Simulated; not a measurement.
# Angle-resolved view of trilayer GeSe

How far below the vacuum do the levels of trilayer GeSe lie, and where along the normal do they sit?

Calculated with an electronic-structure code; DFT, PBEsol, plane-wave PAW, default files, scalar-relativistic, in the first sound run; inputs show where later runs differ.

Report form: the programs' logs are mostly left out.

The database entry behind the starting cell differs from later determinations by our own check (about 0.3 % short), so it need not match the best structure at ambient conditions.

### Step 1. Starting point

Symmetry: Pnma, No. 62, orthorhombic system. Conventional cell: a = 10.790 Å, b = 3.820 Å, c = 4.380 Å, α = 90.00°, β = 90.00°, γ = 90.00°. Nearest to Se lie 3 Ge at 2.54 to 2.58 Å. Nearest to Ge lie 3 Se at 2.54 to 2.58 Å. Farther neighbours and most contacts between anions are not listed.

### Step 2. The crystal that the slab is cut from

The crystal itself, as given and without relaxation, is the reference for what the surface changes.

input.yaml reads:

```yaml
crystal:
  lattice:
    - [10.79, 0.0, 0.0]
    - [0.0, 3.82, 0.0]
    - [0.0, 0.0, 4.38]
  atoms:
    - { symbol: Se, position: [0.148, 0.25, 0.503] }
    - { symbol: Se, position: [0.648, 0.25, 0.997] }
    - { symbol: Se, position: [0.352, 0.75, 0.003] }
    - { symbol: Se, position: [0.852, 0.75, 0.497] }
    - { symbol: Ge, position: [0.879, 0.25, 0.106] }
    - { symbol: Ge, position: [0.379, 0.25, 0.394] }
    - { symbol: Ge, position: [0.621, 0.75, 0.606] }
    - { symbol: Ge, position: [0.121, 0.75, 0.894] }
kpoints:
  mp_grid: { grid: [4, 8, 6] }
scf:
  occupations: { method: fermi_dirac, width: 0.02 }
  n_extra_bands: 12
hamiltonian:
  xc: pbesol
  pseudopotentials: { kind: paw }
output:
  forces: true
  stress: true
  efg: { contact_densities: true }
  dos:
    projected: true
    de: 0.05
    e_range: [-30, 12]
    nscf_kmesh: { grid: [4, 10, 10] }
```

On the command line:

```
> dft run input.yaml --threads 4 --pin off --max-ram 12288MiB --backend cpu --events-out ev --progress --plain --runs-dir out
```

Elapsed: 34 s, on 4 threads of Arm Neoverse V1, shared host; peak memory 1 GiB; 2.2 min of CPU time.

This step gave:

```yaml
free_energy: -38712.6537 eV
fermi_energy: 9.062 eV
symmetry_operations: 8
pressure: -0.1202 GPa
gap_on_the_k_mesh: 0.5810 eV
zero_of_energy: valence-band maximum
share_of_occupied_states_in_no_projected_shell: 0.0032 of the occupied states in the window
```

The DOS has structure finer than the step of the table below, so its rows give means over 2 eV, whole bins alone (the curve runs from -26.0 to 3.56 eV). Peaks (eV: height): total -24.5: 400; Se 4p -3.4: 3.42, -2.6: 3.88, -2.1: 4.69, -1.3: 4.06; Ge 4p -3.4: 1.73, -2.1: 1.74, -1.3: 1.64, 3.3: 4.26; Ge 4s -14.2: 0.409, -8.1: 3.12, -7.7: 2.72, -0.7: 0.950; Se 4s -12.8: 9.86.

Table of DOS by E, zero at the valence-band maximum; means over each step; values in states/eV/cell:

```csv
E (eV),total,Se 4p,Ge 4p,Ge 4s,Se 4s,Ge 3d
-24,20.0,0.00586,0.00104,9.6e-5,0.00363,20.0
-22,0,0,0,0,0,0
-20,0,0,0,0,0,0
-18,0,0,0,0,0,0
-16,0,0,0,0,0,0
-14,2.40,0.0567,0.359,0.269,1.71,0.00163
-12,1.60,0.0131,0.187,0.0550,1.34,0.00218
-10,0.0232,0.00699,0.00140,0.0136,0.00115,0
-8,3.41,0.946,0.156,2.05,0.245,6.3e-4
-6,0.961,0.343,0.185,0.315,0.115,0
-4,4.45,2.68,1.49,0.177,0.0747,0.00200
-2,5.65,3.60,1.44,0.464,0.0761,0.00234
0,1.60,0.926,0.338,0.288,0.0225,0
2,4.56,1.07,2.75,0.197,0.231,6.6e-4
```

Maxima picked by a test of local sharpness, so broad peaks and shoulders can be missing; peaks within 0.45 eV of a curve's cut are left out. Valence peaks, by row:

```csv
photon energy (eV),binding energy (eV),height (% of the maximum within 13 eV),main shell,its share (%)
21.2,8.21,23.24,Se 4p,93.95
21.2,3.41,79.76,Se 4p,84.8
21.2,2.71,86.85,Se 4p,86.59
21.2,2.11,100,Se 4p,88.18
21.2,1.36,88.73,Se 4p,87.41
150,24.51,7428,Ge 3d,100
150,12.96,100,Se 4s,65.61
150,8.26,62.94,Ge 4s,50.27
150,3.41,63.62,Se 4p,61.19
150,2.71,67.55,Se 4p,64.08
150,2.11,76.2,Se 4p,66.61
150,1.31,74.39,Se 4p,59.59
1487,24.51,1054,Ge 3d,99.96
1487,12.96,100,Se 4s,85.69
1487,8.21,68.16,Ge 4s,59.2
1487,3.41,78.24,Se 4p,71.05
1487,2.71,84.36,Se 4p,73.28
1487,2.11,96.85,Se 4p,74.84
1487,1.31,94.49,Se 4p,67
5950,24.51,109.1,Ge 3d,99.63
5950,12.96,100,Se 4s,92.19
5950,8.21,58.71,Ge 4s,71.1
5950,3.41,42.31,Se 4p,66.81
5950,2.71,45.75,Se 4p,68.7
5950,2.11,52.97,Se 4p,69.58
5950,1.76,52.19,Se 4p,66.17
5950,1.31,55.89,Se 4p,57.59
```

Recipe: projected DOS times atomic cross section and asymmetry factor (unpolarised light, 45° from the beam), occupied states only, Fermi edge at 20 K, a Lorentzian width of 0.1 eV growing by 0.05 eV per eV of binding energy, and a resolution of 0.1 eV. Curves are cut 10 eV under the photon energy, above any shell that the free atom's threshold puts out of reach, or at the lower edge of the window: 11.2 eV at 21.2 eV, 26.1 eV at 150 eV, 26.1 eV at 1486.7 eV and 26.1 eV at 5950 eV. Matrix elements of the solid and inelastic losses aren't modelled, nor non-dipole terms, which matter above 3 keV.

How the area divides among the shells (%):

```csv
shell,21.2 eV,150 eV,1486.7 eV,5950 eV
Se 4s,0.0,0.9,6.7,27.0
Se 4p,87.0,1.4,11.0,21.0
Ge 4s,0.0,0.7,4.7,18.2
Ge 4p,12.9,0.4,2.8,4.8
Ge 3d,0.0,96.6,74.8,29.0
```

Cross sections used, in Mb an electron:

```csv
shell,21.2 eV,150 eV,1486.7 eV,5950 eV
Se 4s,-,0.040,0.0011,6.6e-5
Se 4p,2.0,0.021,6.9e-4,1.9e-5
Ge 4s,0.0022,0.028,7.4e-4,4.3e-5
Ge 4p,0.73,0.012,3.6e-4,8.9e-6
Ge 3d,-,0.63,0.0019,1.0e-5
```

### Step 3. Relaxing the atoms

System of this step: GeSe. The cell holds 12 atoms: 6 Ge and 6 Se. Its edges and angles: a = 3.820 Å, b = 4.380 Å, c = 28.574 Å, α = 90.0°, β = 90.0°, γ = 90.0°. It derives from GeSe. How the cell was made: sheets cut from a layered crystal; 3 sheets. Regions: L1, 2 atoms (1 Se and 1 Ge); L2, 2 atoms (1 Ge and 1 Se); L3, 2 atoms (1 Se and 1 Ge); mid, 2 atoms (1 Se and 1 Ge); rest, 4 atoms (2 Ge and 2 Se). Vacuum lies along c.

Levels and vacuum steps follow bond lengths, so the atoms are relaxed first. A dispersion term is on, which sets the spacing of the sheets.

input.yaml reads:

```yaml
crystal:
  lattice:
    - [3.82, 0.0, 0.0]
    - [0.0, 4.38, 0.0]
    - [0.0, 0.0, 28.57382]
  atoms:
    - { symbol: Ge, position: [0.25, 0.394, 0.737521969] }
    - { symbol: Se, position: [0.75, 0.003, 0.727326273] }
    - { symbol: Se, position: [0.25, 0.503, 0.650292121] }
    - { symbol: Ge, position: [0.75, 0.894, 0.640096424] }
    - { symbol: Ge, position: [0.25, 0.106, 0.548712773] }
    - { symbol: Se, position: [0.75, 0.497, 0.538517076] }
    - { symbol: Se, position: [0.25, 0.997, 0.461482924] }
    - { symbol: Ge, position: [0.75, 0.606, 0.451287227] }
    - { symbol: Ge, position: [0.25, 0.394, 0.359903576] }
    - { symbol: Se, position: [0.75, 0.003, 0.349707879] }
    - { symbol: Se, position: [0.25, 0.503, 0.272673727] }
    - { symbol: Ge, position: [0.75, 0.894, 0.262478031] }
kpoints:
  mp_grid: { grid: [6, 6, 1] }
scf:
  occupations: { method: fermi_dirac, width: 0.02 }
  n_extra_bands: 11
hamiltonian:
  xc: pbesol
  pseudopotentials: { kind: paw }
  dispersion: d3bj
output:
  forces: true
  write_potential: true
  volumetric_format: []
relax:
  f_tol: 0.03
  max_steps: 45
```

It took 79 s on 4 threads; peak memory 1.5 GiB.

Step by step:

```csv
step,energy less that of the first step (eV),largest force component (eV/Å)
1,0.0000,0.2335
2,-0.0386,0.1244
3,-0.0535,0.0283
4,-0.0535,0.0283
```

Forces are held to the 4 operations that the run works with; a distortion that breaks them can't arise in this run.

The atoms that moved most (Å):

```csv
atom,dx,dy,dz,length
Ge1,0.000,0.006,-0.119,0.119
Ge12,0.000,0.006,0.119,0.119
Se3,0.000,-0.021,-0.105,0.107
Se10,0.000,-0.021,0.105,0.107
Se6,0.000,0.018,0.040,0.044
Se7,0.000,0.018,-0.040,0.044
Se2,0.000,-0.014,0.040,0.042
Se11,0.000,-0.014,-0.040,0.042
```

This step gave:

```yaml
free_energy: -58071.9354 eV
fermi_energy: 3.377 eV
symmetry_operations: 4
gap_on_the_k_mesh: 0.8807 eV
ionisation_potential_upper_face: 4.655 eV
upper_vacuum_level_less_the_lowest_empty_level_kohn_sham_affinity: 3.774 eV
ionisation_potential_lower_face: 4.655 eV
```

The relaxation ends 4.5 meV an atom lower, with a largest force component of 0.028 eV/Å.

### Step 4. Layer-resolved bands, DOS and potential

This is the main run. States are solved along the surface zone's path and weighed by where they lie along the normal, since photoemission sees the top layers.

input.yaml reads:

```yaml
crystal:
  lattice:
    - [3.82, 0.0, 0.0]
    - [0.0, 4.38, 0.0]
    - [0.0, 0.0, 28.57382]
  atoms:
    - { symbol: Ge, position: [0.25, 0.3954376497, 0.7333485791] }
    - { symbol: Se, position: [0.75, -0.0001692468, 0.728716049] }
    - { symbol: Se, position: [0.25, 0.4981396413, 0.6466332158] }
    - { symbol: Ge, position: [0.75, 0.8914686835, 0.6406961142] }
    - { symbol: Ge, position: [0.25, 0.111034591, 0.5480846126] }
    - { symbol: Se, position: [0.75, 0.5010886814, 0.5399281463] }
    - { symbol: Se, position: [0.25, 1.0010886814, 0.4600718537] }
    - { symbol: Ge, position: [0.75, 0.611034591, 0.4519153874] }
    - { symbol: Ge, position: [0.25, 0.3914686835, 0.3593038858] }
    - { symbol: Se, position: [0.75, -0.0018603587, 0.3533667842] }
    - { symbol: Se, position: [0.25, 0.4998307532, 0.271283951] }
    - { symbol: Ge, position: [0.75, 0.8954376497, 0.2666514209] }
kpoints:
  mp_grid: { grid: [8, 6, 1] }
scf:
  occupations: { method: fermi_dirac, width: 0.02 }
  n_extra_bands: 16
hamiltonian:
  xc: pbesol
  pseudopotentials: { kind: paw }
output:
  forces: true
  write_potential: true
  volumetric_format: []
  efg: { contact_densities: true }
  dos:
    projected: true
    de: 0.05
    e_range: [-30, 12]
    method: { smearing: { sigma: 0.12, scheme: gaussian } }
  eigenstates:
    kpoints:
      - [0.5, 0.0, 0.0]
      - [0.45, 0.0, 0.0]
      - [0.4, 0.0, 0.0]
      - [0.35, 0.0, 0.0]
      - [0.3, 0.0, 0.0]
      - [0.25, 0.0, 0.0]
      # [... 28 more points ...]
      - [0.5, 0.125, 0.0]
      - [0.5, 0.0625, 0.0]
    e_range: [-8.0, 6.0]
    unfold:
      supercell_matrix: [[1, 0, 0], [0, 1, 0], [0, 0, 1]]
      layers:
        axis: 3
        edges: [0.126663, 0.356335, 0.410315, 0.589685, 0.643664, 0.873336]
```

Elapsed: 1.9 min, on 4 threads; peak memory 2.3 GiB.

This step gave:

| Quantity | Value |
| --- | --- |
| free energy | -58068.6517 eV |
| Fermi energy | 3.383 eV |
| gap on the k-mesh | 0.8903 eV |
| share of occupied states in no projected shell | 0.0033 of the occupied states in the window |
| ionisation potential, upper face | 4.588 eV |
| upper vacuum level less the lowest empty level (Kohn–Sham affinity) | 3.787 eV |
| ionisation potential, lower face | 4.588 eV |
| gap on the path | 0.8010 eV |

A(k,E), total over k along the path and E. Zero: valence-band maximum.

Ten even steps from '0' (0.1 eV⁻¹) to '9' (7.6 eV⁻¹), each cell a mean:
```
3335457986566555666675653334444579843
3455765676668976676765732346765453853
6666545323444566788647223321112435376
9876443212222245567785321000000134559
9964442111111124444541000000000003699
2333211111111111221110000000000000232
1111000001100001221110000000000000011
0001112333332224455663100000000000000
1124554333333454357667521000000011211
7775433322335654542213654433233445677
7765545566667667877533354456665456677
7776655555553346788943444444334444567
8766543222223677654684455411111246678
6766666666677763332367445542113566776
4445566665555212223336523555556656754
1122233333322211121113752246765477211
0001211222221111100000267555557851000
0000012222222110000000014667775210000
0000000145542000000000000122211000000
0000002431123200000000000000000000000
0000133100001321000000000000000000000
0001320000000122100000000000000000000
```
Columns: k along the path (Å⁻¹) from 0 to 3.08; rows upwards: E (eV) from -7.25 to 3.44.

A(k,E), top over k along the path and E. Zero: valence-band maximum.

Values in eV⁻¹, 12 rows by 16 columns, each cell a mean:
```
0.83 1.09 1.20 1.50 1.21 1.44 1.34 1.51 1.45 1.34 0.87 0.92 1.13 1.10 1.48 1.01
1.42 1.31 0.96 0.61 0.74 0.83 1.11 1.30 1.27 0.95 0.46 0.36 0.28 0.51 0.90 1.28
1.43 0.96 0.57 0.35 0.34 0.34 0.61 0.80 0.79 0.29 0.10 0.07 0.06 0.10 0.63 1.40
0.24 0.25 0.18 0.21 0.24 0.21 0.30 0.53 0.38 0.18 0.07 0.06 0.05 0.07 0.13 0.24
0.44 0.70 0.79 0.66 0.62 0.67 0.84 0.93 1.26 0.97 0.29 0.14 0.12 0.16 0.31 0.41
1.34 1.04 0.84 0.90 0.98 1.24 1.23 1.24 0.72 0.71 0.96 0.89 0.92 0.91 1.08 1.34
1.52 1.23 0.94 0.82 0.79 0.72 1.25 1.40 1.50 0.90 0.91 0.58 0.49 0.61 0.98 1.43
1.18 1.26 1.29 1.26 1.21 1.30 0.81 0.59 0.78 1.20 0.87 0.90 0.61 1.05 1.25 1.27
0.28 0.45 0.65 0.74 0.73 0.51 0.33 0.25 0.27 0.76 0.91 0.86 1.20 1.16 0.97 0.30
0.06 0.11 0.24 0.38 0.52 0.31 0.17 0.06 0.05 0.11 0.70 1.17 1.21 0.74 0.14 0.06
0.03 0.05 0.27 0.61 0.55 0.52 0.11 0.03 0.03 0.04 0.09 0.15 0.15 0.09 0.04 0.03
0.02 0.25 0.45 0.10 0.12 0.22 0.43 0.08 0.02 0.02 0.06 0.04 0.04 0.03 0.02 0.02
```
Columns: k along the path (Å⁻¹) from 0 to 3.08; rows upwards: E (eV) from -7.25 to 3.44.

A(k,E), middle over k along the path and E. Zero: valence-band maximum.

Ten even steps from '_' (0.02 eV⁻¹) to '@' (2.58 eV⁻¹), each cell a mean:
```
::::--++--++**%%%%********++======++**==++==++++::::--==--====++**%%++--::
::--====++**++**%%**++**##%%**==++====**++==**::..::==**##**++--++::##++::
++++++++++------::--========++****##@@**--**::----==--......::==::++--++++
####****==----............::====++******##++--::..____________..==--++++##
@@@@**======::..............::======++++==..____________________..==++@@@@
::------::..__..................::::......__________________________::--::
____....______________________..::........________________________________
______....::::----::::::::::----======++++::..____________________________
....::==++++==----------::--====--==****##**==--....____________..........
++****==--::::::::::----++++++======--::..==++========--::--========++++++
@@%%****++++++++++++++++******##%%####++======++------++**++==----++**%%@@
**####****++++++++++++++----==****%%%%%%==--==++++====------========******
%%##****++==--::::::::::--**##**++==--++++--::--++==..........::==++==**%%
++++**++++++****##****##%%##++----::..::**++====----==......--====++****++
++======++++++++++++++++--::......::======##==--==++======++==++++++##++++
..::::::::::::::::::::............::....::==%%==::::++******++==**##--....
______::::::..::::::::::......::..__________::##++==++++++++**##++..______
__________..::::::------::::..________________..++******####**--..________
______________..--++++==::________________________..::::::....____________
____________::==--....::--::______________________________________________
________..::--..________..::::..__________________________________________
______..::::______________..::....____________..__________________________
```
Columns: k along the path (Å⁻¹) from 0 to 3.08; rows upwards: E (eV) from -7.25 to 3.44.

Peaks of A(k,E) at the labelled points: for each region the eleven nearest the zero at most, each over 6 % of that point's highest, and the highest may be left out; weight and spread sum the levels within three half widths or 0.3 eV, so near peaks share levels. Peaks of the spectral function, the first 40 of 95 rows:

```csv
point,weight on,E (eV),A (1/eV),weight near the peak,rms spread of levels (eV)
X,total,-3.64,4.11,4,0.266
X,total,-2.86,6.331,8,0.299
X,total,-2.54,6.629,10,0.398
X,total,-2,5.708,10,0.447
X,total,-1.46,7.924,8,0.3
X,total,1.28,8.398,8,0.223
X,total,1.78,7.173,10,0.345
X,total,2.98,4.055,2,0
X,top,-3.64,0.811,1.032,0.251
X,top,-3.1,1.632,1.81,0.355
X,top,-2.34,1.898,2.008,0.303
X,top,-1.18,1.861,1.458,0.146
X,top,1.42,2.048,2.53,0.3
X,top,1.92,1.876,2.179,0.291
X,top,2.98,1.166,0.59,0
X,middle,-3.66,1.783,1.128,0.179
X,middle,-2.84,2.239,2.122,0.21
X,middle,-2.6,2.325,2.122,0.21
X,middle,-1.98,2.092,3.758,0.449
X,middle,-1.5,3.181,2.752,0.245
X,middle,1.26,3.028,2.831,0.231
X,middle,1.74,2.215,3.865,0.4
X,middle,2.22,1.887,1.841,0.23
X,middle,2.98,1.019,0.475,0
Γ,total,-3.34,6.471,6,0.247
Γ,total,-2,5.937,6,0.236
Γ,total,-1.64,5.323,6,0.236
Γ,total,-0.78,2.721,3,0.243
Γ,total,-0.4,3.087,3,0.243
Γ,total,0.96,2.005,1,0
Γ,total,1.98,2.608,3,0.233
Γ,total,2.5,5.107,6,0.358
Γ,total,3,5.009,7,0.377
Γ,top,-3.78,1.117,1.236,0.28
Γ,top,-3.28,1.546,1.554,0.275
Γ,top,-2.02,1.461,1.536,0.23
Γ,top,-1.66,1.45,1.536,0.23
Γ,top,-0.42,0.8,0.663,0.213
Γ,top,0.96,0.532,0.269,0
Γ,top,1.98,0.74,0.667,0.237
```

The DOS has structure finer than the step of the table below, so its rows give means over 2 eV, whole bins alone (the curve runs from -26.4 to 3.17 eV). Peaks (eV: height): total -24.5: 220; Se 4p -7.9: 2.42, -3.7: 6.19, -2.8: 5.85, -1.9: 6.57; Ge 4p -3.7: 3.22, 2.1: 6.47, 2.7: 5.66, 3.1: 6.98; Ge 4s -14.0: 0.673, -7.9: 5.52, -0.9: 1.40; Se 4s -12.8: 11.4.

DOS against E, zero at the valence-band maximum; means over each step; values in states/eV/cell:

```csv
E (eV),total,Se 4p,Ge 4p,Ge 4s,Se 4s,Ge 3d
-24,30.0,0.00877,0.00136,1.1e-4,0.00548,30.0
-22,0,0,0,0,0,0
-20,0,0,0,0,0,0
-18,0,0,0,0,0,0
-16,0,0,0,0,0,0
-14,3.48,0.0800,0.513,0.400,2.48,0.00236
-12,2.52,0.0198,0.298,0.0896,2.10,0.00343
-10,0.0224,0.00684,0.00124,0.0133,0.00106,0
-8,5.08,1.42,0.188,3.10,0.355,9.1e-4
-6,1.40,0.485,0.234,0.492,0.190,3.0e-4
-4,6.60,3.99,2.19,0.266,0.0980,0.00294
-2,8.31,5.32,2.11,0.663,0.110,0.00342
0,2.71,1.53,0.632,0.468,0.0420,6.4e-4
2,6.70,1.43,4.22,0.257,0.353,8.5e-4
```

Simulated valence spectra by photon energy, shown to 13 eV, since a deeper line would dwarf them at some energies; the 100 % can be that line's tail at the edge; this run's widths, added to any smearing of the DOS itself: Gaussian 0.6 eV, Lorentzian 0.2 eV. The intensity by binding energy, zero at the valence-band maximum; values in % of the maximum within 13 eV:

```csv
binding energy (eV),21.2 eV,60 eV,1486.7 eV,2150 eV,5950 eV
-1.0,1.76,0.700,1.29,1.10,0.656
-0.5,3.86,1.48,2.77,2.39,1.44
0.0,17.2,6.60,12.2,10.6,6.51
0.5,52.6,20.5,37.7,32.8,20.2
1.0,73.5,27.5,52.4,45.5,27.8
1.5,86.8,26.9,57.4,49.3,28.3
2.0,99.4,24.8,60.5,51.2,27.4
2.5,94.4,22.1,56.2,47.4,24.8
3.0,88.7,20.6,52.9,44.6,23.2
3.5,87.1,20.0,52.1,43.8,22.7
4.0,74.6,17.4,45.1,37.9,19.6
4.5,57.9,14.0,35.9,30.3,16.0
5.0,37.9,10.1,24.5,20.8,11.3
5.5,13.7,6.99,11.8,10.4,6.99
6.0,6.31,9.99,11.2,10.6,9.15
6.5,7.55,15.1,15.9,15.3,13.5
7.0,11.1,22.1,23.4,22.5,20.0
7.5,20.8,43.0,43.6,41.8,37.0
8.0,29.9,61.6,61.7,59.2,52.2
8.5,23.4,43.4,46.8,44.8,39.3
9.0,8.85,14.9,17.2,16.5,14.3
9.5,1.82,3.29,3.71,3.48,2.99
10.0,0.790,1.75,1.90,1.75,1.49
10.5,0.527,1.57,1.65,1.53,1.33
11.0,0.397,1.82,1.88,1.76,1.58
11.5,-,2.84,2.87,2.75,2.59
12.0,-,9.22,9.11,9.01,8.88
12.5,-,57.4,56.1,56.1,56.2
```

(Continued in part 2 of 2.)

[Logs are printed without paths, hosts, clocks, repeated set-up lines and the standing remarks that a program may print on its own settings, such as how far it seeks lower states.]

[Hosts, paths, dates, database ids (printed as entryN), source tags and the programs' standing remarks are cut or masked in the printed files.]

[Maps of the electrostatic potential energy from the program leave out the sawtooth potential of an applied field or a dipole correction, so their vacuum need not be flat; work functions include it.]
